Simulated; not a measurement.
# From LDA to G0W0: ZrSiO4 (I4_1/a), part 3 of 3

Aim: the quasiparticle gap of ZrSiO4 (I4_1/a), starting from LDA.

LDA, then G0W0 on it, plane waves, PAW. Known limits of the many-body steps: finite bands, screening cutoff and k mesh; no spin-orbit coupling in G0W0.

So far. Step 2 (Bands along the symmetry lines): Over mesh and path the gap is 4.203 eV, from k = Γ to k = (-0.101, 0.101, 0.500). The least direct gap found is 4.299 eV, at k = Γ. On the 8×8×8 mesh alone the same run gives 4.204 eV, so that mesh misses an edge of LDA: 4.204 − 4.203 = +0.001 eV. Step 3 (G0W0 on the 4×4×4 mesh): Over all 14 irreducible mesh points the G0W0 gap is 6.351 eV, from k = Γ to k = (0.000, 0.250, -0.500). The LDA gap of this run on the mesh is 4.231 eV.

In doubt: masses and optical values from hybrid runs of this build are listed as unsure (in some of the runs), which bears on the screening that GW takes from such a start.

## 4. Spin-orbit coupling in LDA

This run has two-component orbitals with spin-orbit coupling.

This step: DFT, LDA with spin-orbit coupling, plane waves, PAW; PAW set soft_1.

Input file input.yaml:

```yaml
crystal:
  lattice:
    - [-2.367, 2.367, 5.255]
    - [2.367, -2.367, 5.255]
    - [2.367, 2.367, -5.255]
  atoms:
    - { symbol: Zr, position: [0.5, 0.5, 0.0] }
    - { symbol: Zr, position: [0.25, 0.75, 0.5] }
    - { symbol: Si, position: [0.0, 0.0, 0.0] }
    - { symbol: Si, position: [0.75, 0.25, 0.5] }
    - { symbol: O, position: [0.2361083214, 0.3372749284, 0.418082144] }
    - { symbol: O, position: [0.0872749284, 0.1691927844, 0.601166607] }
    - { symbol: O, position: [0.9191927844, 0.8180261774, 0.581917856] }
    - { symbol: O, position: [0.5680261774, 0.4861083214, 0.398833393] }
    - { symbol: O, position: [0.5138916786, 0.9127250716, 0.081917856] }
    - { symbol: O, position: [0.6627250716, 0.0808072156, 0.898833393] }
    - { symbol: O, position: [0.8308072156, 0.4319738226, 0.918082144] }
    - { symbol: O, position: [0.1819738226, 0.7638916786, 0.101166607] }
kpoints:
  mp_grid: { grid: [8, 8, 8] }
  band_path:
    path:
      - [0.0, 0.0, 0.0]
      - [0.0, 0.0, 0.5]
      - [0.25, 0.25, 0.25]
      - [0.0, 0.5, 0.0]
      - [0.5, 0.5, -0.5]
      - [0.30072138, 0.69927862, -0.30072138]
      - [-0.30072138, 0.30072138, 0.30072138]
      - [-0.10144277, 0.10144277, 0.5]
    npoints: 1
hamiltonian:
  xc: lda
  pseudopotentials: { kind: paw_fr, paw: { folder: soft_1 }, xc_functional: pbe }
scf:
  occupations: { method: fixed }
  n_extra_bands: 16
magnetization:
  noncollinear: true
  spin_orbit: true
output:
  eigenvalues: true
  write_density: true
  write_potential: true
  elf: true
  volumetric_format: npy
```

On the command line:

```console
> dft run input.yaml --threads 3 --pin off --max-ram 92160MiB --backend cuda --events-out ev --progress --plain --runs-dir out --devices 1 --max-vram 13GiB
```

Numbers of over 12 decimals in the logs are rounded to 6 here.

The program printed:

```text
[...]
GPUs: using 1 of 1 available (devices: 1).
[...]
non-collinear run that drives no moment, with spin-orbit: no starting moment large enough to seed its density (crystal.atoms[].spin), no starting occupations that ask for one, no magnetisation constraint and no magnetic field, so the semilocal B_xc is pinned to zero
[...]
GPU FFT provider: cuFFT
GPU libraries: cuBLAS 13.8.2, cuFFT 12.4.0, cuSOLVER 12.3.4
Crystal: 12 atoms, lattice volume = 117.769 Å³
Basis set: ecut = 420 eV, 2273 PW (Γ)
Bands: 96, of which v1, the nominal top of the filled ones, is band 80 counted from 1 (79 counted from 0)
Symmetry: 8 space group operations + 8 with time reversal
[...]
k-points: 78 of 512
Projection manifold: j_resolved (fully-relativistic pseudo-atomic orbitals)
[...]
GPU buffer pool allocated for 91125 grid points (all kernels)
[...]
SCF iter   1: F=—  HF=-13837.443147 eV  |F-HF|=—  |Δ(HF+E_count)|=         —  Δρ=8.38e-2  dr2=9.87e0  dr2_m=0.00e0 (ungated)  ethr=3.10e-3  |M|=0.00e0 ∫|m|=0.00e0 μB  |m|>n=0.0e0 m-floor=0.0e0 τ_xc=0.0e0  β_m=0.30  ⟨swp⟩=4.8  Hψ=16268  notcnv=0  defer=936
[...]
spin=Noncollinear: Resta preconditioning applied to the charge; magnetization (m_x, m_y, m_z) channels mix plain (no charge-response kernel on spin).
SCF iter   2: F=—  HF=-13835.776033 eV  |F-HF|=—  |Δ(HF+E_count)|=    1.67e0  Δρ=5.35e-2  dr2=4.24e0  dr2_m=0.00e0 (ungated)  ethr=3.10e-3  |M|=0.00e0 ∫|m|=0.00e0 μB  |m|>n=0.0e0 m-floor=0.0e0 τ_xc=0.0e0  β_m=0.54  ⟨swp⟩=2.0  Hψ=6345  notcnv=0  defer=936
[...]
SCF iter   8: F=-13834.594653 eV  HF=-13834.594653 eV  |F-HF|=5.28e-10  |Δ(HF+E_count)|=   8.16e-8  Δρ=3.73e-6  dr2=1.11e-8  dr2_m=0.00e0 (ungated)  ethr=1.25e-10  |M|=0.00e0 ∫|m|=0.00e0 μB  |m|>n=0.0e0 m-floor=0.0e0 τ_xc=0.0e0  ⟨swp⟩=10.9  Hψ=16587  notcnv=0
SCF 1 converged in 8 iterations: F = -13834.594653 eV  dr2 = 1.11e-8
[...]
SCF converged after 8 iterations
Magnetization: |M| = 0.0000 μB,  M = (+0.0000, +0.0000, +0.0000) μB
Absolute magnetization: 0.0000 μB (∫|m|)
  site 0: m = (+0.0000, +0.0000, +0.0000) μB, |m| = 0.0000 μB  (R = 0.88 Å)
  site 1: m = (+0.0000, +0.0000, +0.0000) μB, |m| = 0.0000 μB  (R = 0.88 Å)
  site 2: m = (+0.0000, +0.0000, +0.0000) μB, |m| = 0.0000 μB  (R = 0.68 Å)
  site 3: m = (+0.0000, +0.0000, +0.0000) μB, |m| = 0.0000 μB  (R = 0.68 Å)
  site 4: m = (+0.0000, +0.0000, +0.0000) μB, |m| = 0.0000 μB  (R = 0.68 Å)
  site 5: m = (+0.0000, +0.0000, +0.0000) μB, |m| = 0.0000 μB  (R = 0.68 Å)
  site 6: m = (+0.0000, +0.0000, +0.0000) μB, |m| = 0.0000 μB  (R = 0.68 Å)
  site 7: m = (+0.0000, +0.0000, +0.0000) μB, |m| = 0.0000 μB  (R = 0.68 Å)
  site 8: m = (+0.0000, +0.0000, +0.0000) μB, |m| = 0.0000 μB  (R = 0.68 Å)
  site 9: m = (+0.0000, +0.0000, +0.0000) μB, |m| = 0.0000 μB  (R = 0.68 Å)
  site 10: m = (+0.0000, +0.0000, +0.0000) μB, |m| = 0.0000 μB  (R = 0.68 Å)
  site 11: m = (+0.0000, +0.0000, +0.0000) μB, |m| = 0.0000 μB  (R = 0.68 Å)
Free energy (F): -13834.594653 eV
[...]
Internal energy: -13834.594653 eV  (E = F + TS)
E sigma→0 (E₀):  -13834.594653 eV
Fermi energy:    9.755993 eV
[...]
--- Band table (eV; the first three rows and the last of 78) ---
  k-point 0: bands = [... 76 lower, 9.7432, 9.7432, 9.7560, 9.7560, 14.0496, 14.0496, 14.6647, 14.6647, ... 12 higher]
  k-point 1: bands = [... 76 lower, 9.5313, 9.5313, 9.6034, 9.6034, 14.0851, 14.0851, 14.6192, 14.6192, ... 12 higher]
  k-point 2: bands = [... 76 lower, 9.2401, 9.2401, 9.2704, 9.2704, 14.0956, 14.0956, 14.3672, 14.3672, ... 12 higher]
  k-point 77: bands = [... 76 lower, 9.6264, 9.6264, 9.6264, 9.6264, 14.2743, 14.2743, 14.2743, 14.2743, ... 12 higher]
```

Elapsed: 14 s, on 1 × NVIDIA H100 80GB HBM3 (shared by 6 runs) with 3 threads of AMD EPYC 7R13 (Zen 3), shared host; peak memory 1.5 GiB; 23 s of CPU time.

This step gave:

| Quantity | Value |
| --- | --- |
| gap | 4.196 eV |
| valence top at | Γ |
| conduction bottom at | R |
| least direct gap | 4.294 eV |

Over mesh and listed points the gap is 4.196 eV, from k = Γ to k = (-0.101, 0.101, 0.500). The least direct gap found is 4.294 eV, at k = Γ. On the 8×8×8 mesh alone the same run gives 4.198 eV, so that mesh misses an edge of LDA+SOC: 4.198 − 4.196 = +0.002 eV. LDA+SOC against LDA: 4.196 − 4.203 = −0.007 eV, with the same mesh, set of files (read in its fully relativistic form for the spin-orbit run) and cutoff, and both edges at the same k points. The spin-orbit run sees mesh and listed points alone, so its gap is an upper bound: the coupling can move an edge off these points, and the change over the zone, its sign included where it is small, is not known.

## 5. The runs together

Each gap is the least one over the points named; times are wall times on shared hosts, not benchmarks. A G0W0 time includes the run's own self-consistent start. Runs with listed points see these and the mesh alone, so an edge that moves elsewhere is missed. Rows marked * are further runs, not shown as steps, whose inputs differ from the G0W0 step on the same start in the columns given; solver thresholds can differ too.

| level | mesh | files, cutoff | bands summed, screening | points | gap (eV) | valence top | conduction bottom | least direct gap (eV) | time |
| --- | --- | --- | --- | --- | --- | --- | --- | --- | --- |
| LDA | 8×8×8 | soft_1 PAW, 420 eV | - | mesh and path | 4.203 | Γ | (-0.101, 0.101, 0.500) | 4.299 | 10 s |
| LDA+SOC | 8×8×8 | soft_1 PAW, 420 eV | - | mesh and listed points | 4.196 | Γ | (-0.101, 0.101, 0.500) | 4.294 | 14 s |
| G0W0@LDA* | 4×4×4 | soft_1 PAW, 420 eV | 146, 54 eV | all 14 irreducible mesh points | 6.399 | Γ | (0.000, 0.250, -0.500) | 6.507 | 31 s |
| G0W0@LDA* | 4×4×4 | soft_1 PAW, 420 eV | 340, 108 eV | all 14 irreducible mesh points | 6.259 | Γ | (0.000, 0.250, -0.500) | 6.357 | 36 s |
| G0W0@LDA | 4×4×4 | soft_1 PAW, 420 eV | 685, 180 eV | all 14 irreducible mesh points | 6.351 | Γ | (0.000, 0.250, -0.500) | 6.445 | 68 s |
| G0W0@LDA* | 4×4×4 | soft_1 PAW, 420 eV | 685, 180 eV, plasmon pole | all 14 irreducible mesh points | 6.359 | Γ | (0.000, 0.250, -0.500) | 6.465 | 2.7 min |

## 6. What came out

```json
{
 "LDA gap over mesh and path": "4.203 eV, from k = Γ to k = (-0.101, 0.101, 0.500)",
 "G0W0@LDA gap over all 14 irreducible mesh points": "6.351 eV, from k = Γ to k = (0.000, 0.250, -0.500)",
 "LDA+SOC gap over mesh and listed points": "4.196 eV",
 "GW settings": "4×4×4 mesh, 645 empty bands, screening to 180 eV, PAW set soft_1 files",
 "known limits": "finite bands, screening cutoff and k mesh; no spin-orbit coupling in G0W0"
}
```

What this shows: Over all 14 irreducible mesh points the G0W0 gap is 6.351 eV, from k = Γ to k = (0.000, 0.250, -0.500). The LDA gap of this run on the mesh is 4.231 eV. The two states that bound the G0W0 gap lie that far apart at the start, so the correction of the gap is 6.351 − 4.231 = +2.120 eV. The valence state moves by 8.965 − 9.749 = −0.784 eV and the conduction state by 15.316 − 13.980 = +1.336 eV, on the run's own scale; with 146 bands the edge states move by −0.259 and +1.910 eV, so the split between the edges depends on the bands and cutoff. Over mesh and path, LDA puts the conduction bottom at k = (-0.101, 0.101, 0.500), where no G0W0 correction was computed. The G0W0 gap over the whole zone is therefore not known from this run; at its settings it can only be equal to or under the 6.351 eV found, and no correction is carried over from another point. For the start itself the gap is 4.203 eV over mesh and path and 4.231 eV on the mesh of the G0W0 run, in runs that differ in mesh (8×8×8 and 4×4×4). From 146 bands and 54 eV to 685 bands and 180 eV the gap moves by 6.351 − 6.399 = −0.048 eV (rung by rung 6.399, 6.259, 6.351 eV); bands and screening cutoff rise together, so their parts are not told apart. The gap turns back along the series (6.399, 6.259, 6.351 eV), so no line is drawn and the limit is not known. With the plasmon pole model in place of the contour deformation model and all else as in the G0W0@LDA row with 685 bands, the gap differs by 6.359 − 6.351 = +0.008 eV. G0W0 on other starts in this series, not shown as steps and not all at these settings: 6.947 eV on HSE06 (4×4×4, soft_1 PAW, 685 bands, 180 eV) and 7.181 eV on PBE0 (4×4×4, soft_1 PAW, 685 bands, 180 eV). LDA+SOC against LDA: 4.196 − 4.203 = −0.007 eV, with the same mesh, set of files (read in its fully relativistic form for the spin-orbit run) and cutoff, and both edges at the same k points. The spin-orbit run sees mesh and listed points alone, so its gap is an upper bound: the coupling can move an edge off these points, and the change over the zone, its sign included where it is small, is not known. What spin-orbit coupling does to the G0W0 levels was not computed, so no sum with the G0W0 gap is formed. The G0W0 runs are scalar-relativistic. No pair of G0W0 runs that differ in the mesh alone is shown (4×4×4 is a supercell whose nearest images lie 19 Å apart), so the error from the mesh is not known here. G0W0@LDA runs of this series with other atomic data on the same mesh, not shown as steps, give 6.444 eV (hard PAW, 930 eV, 997 bands, screening to 234 eV); where bands and cutoffs differ too, the part of the files is not isolated.

[Paths, hosts, dates, memory and timing lines, banners, echoed tables and standing remarks are left out of the program output.]

[Logs are printed without paths, hosts, clocks, repeated set-up lines and the standing remarks that a program may print on its own settings, such as how far it seeks lower states.]

[Runs of the session that timed out or met a known fault of the program may be left out.]

[Cells called generated may have been cut or substituted from an entry of the Crystallography Open Database or the Materials Project.]

[Hosts, paths, dates, database ids (printed as entryN), source tags and the programs' standing remarks are cut or masked in the printed files.]

[Where an RPA ε∞ is given, it is that of the G0W0 mesh and is not shown converged in it. Names of k-points follow the symmetry that the program found, which can be lower than the space group named. Band edges on a path are those of the sampled points; other points can move an edge, and change direct to indirect where valleys lie close.]

[Hybrid gaps are those of their k-mesh and are not shown converged in it.]
